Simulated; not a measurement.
# MoS2 (model structure): convergence and level of theory in optics

Settings are changed, step by step, from a base run on MoS2 (model structure). The structure is a model built here, which may or may not match a known phase.

Method: DFT, PBE, plane-wave PAW, default files, scalar-relativistic, independent-particle optical response without local fields.

**1. The structure**

The cell holds 3 atoms: 1 Mo and 2 S. Cell: a = 3.122 Å, b = 3.122 Å, c = 29.917 Å, α = 90.0°, β = 90.0°, γ = 120.0°. All W replaced by Mo in a single layer of WS2. Vacuum lies along c. The height across the vacuum is the one that the program set for its solve, not the one typed.

**2. Relaxation**

The structure was built or cut out here, so it is relaxed before any spectrum is computed.

This step: DFT, PBE, plane-wave PAW, default files, scalar-relativistic, relaxation.

Contents of input.yaml:

```yaml
crystal:
  lattice:
    - [3.12189991, 0.0, 0.0]
    - [-1.56094996, 2.70364463, 0.0]
    - [0.0, 0.0, 19.11892362]
  atoms:
    - { symbol: Mo, position: [0.66666667, 0.33333333, 0.5] }
    - { symbol: S, position: [0.0, 0.0, 0.5799877] }
    - { symbol: S, position: [0.0, 0.0, 0.4200123] }
  periodic: [true, true, false]
kpoints:
  mp_grid: { grid: [10, 10, 1] }
scf:
  occupations: { method: fermi_dirac, width: 0.05 }
hamiltonian:
  xc: pbe
  pseudopotentials: { kind: paw }
output:
  forces: true
  stress: true
relax:
  f_tol: 0.02
  max_steps: 50
  cell: {}
```

The run is started by

```console
dft run input.yaml --threads 4 --pin off --max-ram 8192MiB --backend cpu --events-out ev --progress --plain --runs-dir out
```

Numbers of over 12 decimals in the logs are rounded to 6 here.

The program printed:

```text
[...]
cell:  # Å, volume = 262.7976 Å³
    - [3.184825, 2.944936330195944e-9, 0]
    - [-1.592412, 2.758139, 0]
    - [0, 0, 29.917115]
  atoms:
    - { symbol: Mo, position: [0.666667, 0.333333, 0.319532] }
    - { symbol: S, position: [2.4671622746470687e-17, 3.70074342231036e-17, 0.371767] }
    - { symbol: S, position: [2.4671622746470687e-17, 3.70074342231036e-17, 0.267296] }
[key lines of the parts left out:]
SCF converged after 6 iterations
Free energy (F): -6762.816054 eV
Fermi energy:    -5.065532 eV
P = ½ c Tr σ = -0.0117 N/m
```

Run time: 6.2 s. Hardware: 4 threads of AMD EPYC 7R43, shared host; peak memory 0.56 GiB.

With the open boundary the program solves in a cell lengthened to 29.9 Å along the normal; volumes below are of that cell.

Step by step:

```
step  energy less that of the first step (eV)  largest force component (eV/Å)  volume (Å³)
   1                                   0.0000                          1.1116       252.52
   2                                  -0.0946                          0.1170       261.86
   3                                  -0.0952                          0.0474       263.78
   4                                  -0.0956                          0.0020       262.80
  5*                                  -0.0959                          0.0021       262.80
```

Relaxation steps marked * repeat the geometry before them on a plane-wave basis chosen anew for their cell, so energy and pressure can jump there.

Forces are held to the 12 operations that the run works with; a distortion that breaks them can't arise in this run.

```
cell as run  before  after  change
      a (Å)   3.122  3.185  +2.0 %
      b (Å)   3.122  3.185  +2.0 %
```

The atoms that moved most (Å, along periodic axes as changes of fractional coordinates times the final cell, across vacuum about the mean position):

```
atom     dx     dy      dz  length
  S3  0.000  0.000  -0.033   0.033
  S2  0.000  0.000   0.033   0.033
```

Final coordinates:

```
Mo S
1.0
     3.18482    0.00000    0.00000
    -1.59241    2.75814    0.00000
     0.00000    0.00000   29.91711
Mo S
1 2
Direct
  0.66667 0.33333 0.31953
  0.00000 0.00000 0.37177
  0.00000 0.00000 0.26730
```

The relaxation ends with a largest force component of 0.0021 eV/Å.

**3. Spectrum**

With the density converged, the vertical transitions are summed over the zone.

This step: DFT, PBE, plane-wave PAW, default files, scalar-relativistic, independent-particle optical response without local fields.

Contents of input.yaml:

```yaml
crystal:
  lattice:
    - [3.1848245379, 2.9e-09, 0.0]
    - [-1.5924122715, 2.758138955, 0.0]
    - [0.0, 0.0, 18.13]
  atoms:
    - { symbol: Mo, position: [0.6666666667, 0.3333333333, 0.5] }
    - { symbol: S, position: [0.0, 0.0, 0.5861963041] }
    - { symbol: S, position: [0.0, 0.0, 0.4138036959] }
kpoints:
  mp_grid: { grid: [10, 10, 1] }
scf:
  occupations: { method: fixed }
hamiltonian:
  xc: pbe
  pseudopotentials: { kind: paw }
output:
  optics:
    e_range: [0, 15]
    de: 0.05
    sigma: 0.1
    nscf_kmesh: { grid: [18, 18, 1] }
    bands: { spectra_wanted_up_to: 15 }
```

The program printed:

```text
[...]
Crystal: 3 atoms, lattice volume = 159.257 Å³
Basis set: ecut = 420 eV, 3121 PW (Γ)
Bands: 17, of which v1, the nominal top of the filled ones, is band 13 counted from 1 (12 counted from 0)
[...]
k-points: 14 of 100 (time reversal used)
[...]
SCF 1 converged in 9 iterations: F = -6762.816222 eV  dr2 = 3.49e-12
[...]
SCF converged after 9 iterations
Free energy (F): -6762.816222 eV
[...]
Fermi energy:    -0.497308 eV
[...]
(head of the table of spectra)
# eps_inf(xx yy zz) = 6.084404 6.084404 3.510332
# eps_inf_bands = all
# eps_inf_summed_bands(xx yy zz) = 6.064137 6.064137 3.491550
# eps_inf_completed(xx yy zz) = 6.084404 6.084404 3.510332
# k_sum = mesh_cells
# eps2_relative_error = 0.0008
# eps_inf_relative_error = 0.0037
# f_sum_n_eff(xx yy zz) = 19.732141 19.732141 19.913130 of n_electrons = 26.000000
# f_sum_n_eff_momentum_only(xx yy zz) = 21.348690 21.348690 21.474297
# n_bands = 48
# n_bands_set_by = photon_energy
# valid_up_to_ev = 19.410224
# evaluated_top_ev = 86.300000
# all_electron_strengths = true
# band_completion = completed
# lanczos_steps = 9
# wanted_up_to_ev = 15.000000
# change_inside_cells = 0.0004 (estimated)
```

The job ended after 18 s (4 threads; peak memory 0.99 GiB; 71 s of CPU time).

Numbers from this step:

```
static polarisability along x                         : 7.335 Å
onset (0.5 % absorbance, or the direct gap if higher) : 1.675 eV
strongest absorbance peak                             : 2.850 eV
peak absorbance                                       : 29.41 %
least direct gap on the mesh                          : 1.675 eV
bands summed                                          : 48
spectra valid up to                                   : 19.41 eV
program's estimate of the k-sum error in Im epsilon   : 0.08 %
electrons in the f-sum                                : 19.73
```

The absorbance of the free sheet, E ∥ x or y has structure finer than the step of the table below, so its rows give means over 0.5 eV, whole bins alone (the curve runs from 0 to 15 eV). Peaks (eV: height): 2.85: 29.4, 4.35: 18.8, 6.25: 16.3, 7.70: 9.85, 10.75: 18.6, 12.15: 14.5.

Table of absorbance of the free sheet, E ∥ x or y by photon energy; means over each step:

```
photon energy (eV)  absorbance of the free sheet, E ∥ x or y (%)
               1.0                                             0
               1.5                                         0.741
               2.0                                          4.58
               2.5                                          13.1
               3.0                                          19.8
               3.5                                          14.9
               4.0                                          15.0
               4.5                                          16.7
               5.0                                          15.5
               5.5                                          12.6
               6.0                                          14.8
               6.5                                          11.2
               7.0                                          8.79
               7.5                                          9.04
               8.0                                          4.73
               8.5                                          4.38
               9.0                                          8.16
               9.5                                          9.25
              10.0                                          11.7
              10.5                                          17.1
              11.0                                          16.1
              11.5                                          12.4
              12.0                                          12.9
              12.5                                          10.9
              13.0                                          10.2
              13.5                                          9.71
              14.0                                          8.97
              14.5                                          7.80
```

**4. Line width, 0.03 eV**

The broadening is typed; it stands in for lifetimes and for the finite mesh, and it sets peak heights.

Changes to input.yaml since step 3:

```diff
@@ -20,3 +20,3 @@
     de: 0.05
-    sigma: 0.1
+    sigma: 0.03
     nscf_kmesh: { grid: [18, 18, 1] }
```

The program printed:

```text
[...]
Crystal: 3 atoms, lattice volume = 159.257 Å³
Basis set: ecut = 420 eV, 3121 PW (Γ)
Bands: 17, of which v1, the nominal top of the filled ones, is band 13 counted from 1 (12 counted from 0)
[...]
k-points: 14 of 100 (time reversal used)
[...]
SCF 1 converged in 9 iterations: F = -6762.816222 eV  dr2 = 3.49e-12
[...]
SCF converged after 9 iterations
Free energy (F): -6762.816222 eV
[...]
Fermi energy:    -0.497308 eV
[...]
(head of the table of spectra)
# eps_inf(xx yy zz) = 6.082110 6.082110 3.509987
# eps_inf_bands = all
# eps_inf_summed_bands(xx yy zz) = 6.061209 6.061209 3.490662
# eps_inf_completed(xx yy zz) = 6.082110 6.082110 3.509987
# k_sum = mesh_cells
# eps2_relative_error = 0.0006
# eps_inf_relative_error = 0.0037
# f_sum_n_eff(xx yy zz) = 19.680576 19.680576 19.868385 of n_electrons = 26.000000
# f_sum_n_eff_momentum_only(xx yy zz) = 21.295108 21.295108 21.430294
# n_bands = 47
# n_bands_set_by = photon_energy
# valid_up_to_ev = 19.456820
# evaluated_top_ev = 85.850000
# all_electron_strengths = true
# band_completion = completed
# lanczos_steps = 9
# wanted_up_to_ev = 15.000000
# change_inside_cells = 0.0004 (estimated)
```

Wall time 20 s (4 threads); peak memory 0.98 GiB.

Numbers from this step:

* static polarisability along x: 7.332 Å
* strongest absorbance peak: 2.874 eV
* peak absorbance: 32.38 %
* bands summed: 47
* spectra valid up to: 19.46 eV
* program's estimate of the k-sum error in Im epsilon: 0.06 %
* electrons in the f-sum: 19.68

The absorbance of the free sheet has structure finer than the step of the table below, so its rows give means over 0.5 eV, whole bins alone (the curve runs from 0 to 15 eV). Peaks (eV: height): base run 2.85: 29.4, 4.35: 18.8, 6.25: 16.3, 7.70: 9.85, 10.75: 18.6, 12.15: 14.5; line width, 0.03 eV 2.60: 25.1, 2.85: 32.0, 3.60: 18.5, 4.30: 19.6, 5.15: 19.1, 6.25: 19.0, 10.75: 19.9.

The runs together. Table of absorbance of the free sheet by photon energy; means over each step:

```
photon energy (eV)  base run (%)  line width, 0.03 eV (%)
               1.0             0                        0
               1.5         0.741                    0.700
               2.0          4.58                     4.62
               2.5          13.1                     12.6
               3.0          19.8                     19.5
               3.5          14.9                     15.0
               4.0          15.0                     14.8
               4.5          16.7                     16.8
               5.0          15.5                     15.7
               5.5          12.6                     12.3
               6.0          14.8                     14.6
               6.5          11.2                     11.2
               7.0          8.79                     8.66
               7.5          9.04                     9.38
               8.0          4.73                     4.49
               8.5          4.38                     4.27
               9.0          8.16                     8.24
               9.5          9.25                     9.22
              10.0          11.7                     11.6
              10.5          17.1                     17.1
              11.0          16.1                     16.0
              11.5          12.4                     12.4
              12.0          12.9                     13.0
              12.5          10.9                     10.8
              13.0          10.2                     10.2
              13.5          9.71                     9.60
              14.0          8.97                     8.98
              14.5          7.80                     7.87
```

The static polarisability hardly moves (7.335 to 7.332 Å), the least direct gap stays at 1.67 eV, the onset stays at 1.67 eV and the strongest peak goes from 2.85 to 2.87 eV, at about the same cost.

**5. Functional LDA**

Another local or semilocal functional on the same cell shows how much of the result is the choice of functional.

This step: DFT, LDA, plane-wave PAW, default files, scalar-relativistic, independent-particle optical response without local fields.

Changes to input.yaml since step 4:

```diff
@@ -14,3 +14,3 @@
 hamiltonian:
-  xc: pbe
+  xc: lda
   pseudopotentials: { kind: paw }
@@ -20,3 +20,3 @@
     de: 0.05
-    sigma: 0.03
+    sigma: 0.1
     nscf_kmesh: { grid: [18, 18, 1] }
```

The program printed:

```text
[...]
Crystal: 3 atoms, lattice volume = 159.257 Å³
Basis set: ecut = 420 eV, 3121 PW (Γ)
Bands: 17, of which v1, the nominal top of the filled ones, is band 13 counted from 1 (12 counted from 0)
[...]
k-points: 14 of 100 (time reversal used)
[...]
SCF 1 converged in 10 iterations: F = -6584.718332 eV  dr2 = 5.37e-12
[...]
SCF converged after 10 iterations
Free energy (F): -6584.718332 eV
[...]
Fermi energy:    -0.735675 eV
[...]
(head of the table of spectra)
# eps_inf(xx yy zz) = 6.175180 6.175180 3.542045
# eps_inf_bands = all
# eps_inf_summed_bands(xx yy zz) = 6.154933 6.154933 3.523347
# eps_inf_completed(xx yy zz) = 6.175180 6.175180 3.542045
# k_sum = mesh_cells
# eps2_relative_error = 0.0008
# eps_inf_relative_error = 0.0037
# f_sum_n_eff(xx yy zz) = 19.722702 19.722702 19.903803 of n_electrons = 26.000000
# f_sum_n_eff_momentum_only(xx yy zz) = 21.459756 21.459756 21.588196
# n_bands = 48
# n_bands_set_by = photon_energy
# valid_up_to_ev = 19.510023
# evaluated_top_ev = 86.300000
# all_electron_strengths = true
# band_completion = completed
# lanczos_steps = 9
# wanted_up_to_ev = 15.000000
# change_inside_cells = 0.0003 (estimated)
```

Run time: 17 s. Hardware: 4 threads; peak memory 0.97 GiB.

Read-outs, printed or worked out from the files:

```
static polarisability along x                         : 7.466 Å
onset (0.5 % absorbance, or the direct gap if higher) : 1.673 eV
strongest absorbance peak                             : 2.827 eV
peak absorbance                                       : 28.36 %
least direct gap on the mesh                          : 1.673 eV
bands summed                                          : 48
spectra valid up to                                   : 19.51 eV
program's estimate of the k-sum error in Im epsilon   : 0.08 %
electrons in the f-sum                                : 19.72
```

The absorbance of the free sheet has structure finer than the step of the table below, so its rows give means over 0.5 eV, whole bins alone (the curve runs from 0 to 15 eV). Peaks (eV: height): base run 2.85: 29.4, 4.35: 18.8, 6.25: 16.3, 7.70: 9.85, 10.75: 18.6, 12.15: 14.5; functional LDA 2.85: 28.2, 3.50: 17.0, 4.30: 19.1, 6.25: 16.6, 7.65: 9.81, 10.75: 19.1.

The runs together. Table of absorbance of the free sheet by photon energy; means over each step:

```
photon energy (eV)  base run (%)  functional LDA (%)
               1.0             0                   0
               1.5         0.741               0.747
               2.0          4.58                4.56
               2.5          13.1                13.8
               3.0          19.8                19.7
               3.5          14.9                16.0
               4.0          15.0                15.0
               4.5          16.7                16.8
               5.0          15.5                15.6
               5.5          12.6                12.5
               6.0          14.8                15.0
               6.5          11.2                11.3
               7.0          8.79                8.48
               7.5          9.04                9.05
               8.0          4.73                4.49
               8.5          4.38                5.22
               9.0          8.16                9.30
               9.5          9.25                9.31
              10.0          11.7                12.7
              10.5          17.1                17.1
              11.0          16.1                15.1
              11.5          12.4                11.8
              12.0          12.9                12.1
              12.5          10.9                10.7
              13.0          10.2                10.3
              13.5          9.71                9.26
              14.0          8.97                8.52
              14.5          7.80                7.43
```

The static polarisability goes from 7.34 to 7.47 Å, the least direct gap stays at 1.67 eV, the onset stays at 1.67 eV and the strongest peak goes from 2.85 to 2.83 eV, at about the same cost.

**6. Runs side by side**

Times are for 4 threads of AMD EPYC 7R43, shared host. The series side by side:

```
no.                  run  static polarisability along x (Å)  strongest absorbance peak (eV)  onset (0.5 % absorbance, or the direct gap if higher) (eV)  time  memory (GiB)
  1             spectrum                              7.335                           2.850                                                       1.675  18 s          0.99
  2  line width, 0.03 eV                              7.332                           2.874                                                       1.675  20 s          0.98
  3       functional LDA                              7.466                           2.827                                                       1.673  17 s          0.97
```

**7. Summary of results**

* static polarisability along x: 7.34 Å
* onset (0.5 % absorbance, or the direct gap if higher): 1.67 eV
* strongest absorbance peak: 2.85 eV
* peak absorbance: 29.4 %

The static polarisability moves most in “functional LDA” (+2 %). It changes by under 1 % in “line width, 0.03 eV”. Lines 0.1 eV wide carry a tail of absorption under the direct gap, past the threshold already at 1.58 eV. Across the runs of step 6 the static polarisability along x runs from 7.332 Å (line width, 0.03 eV) to 7.466 Å (functional LDA). Excitons and phonon-assisted transitions are missing, and so are local fields; PBE gaps are as a rule too small, which pulls the onset down and the polarisability up. In the base run ε includes the program's bounded estimate of what the bands above those summed add. In the base run the cell is 18.1 Å high, and the in-plane polarisability is (ε − 1) times that height over 4π; a run in another cell uses its own height.

[Logs are printed without paths, hosts, clocks, repeated set-up lines and the standing remarks that a program may print on its own settings, such as how far it seeks lower states.]

[Hosts, paths, dates, database ids (printed as entryN), source tags and the programs' standing remarks are cut or masked in the printed files.]
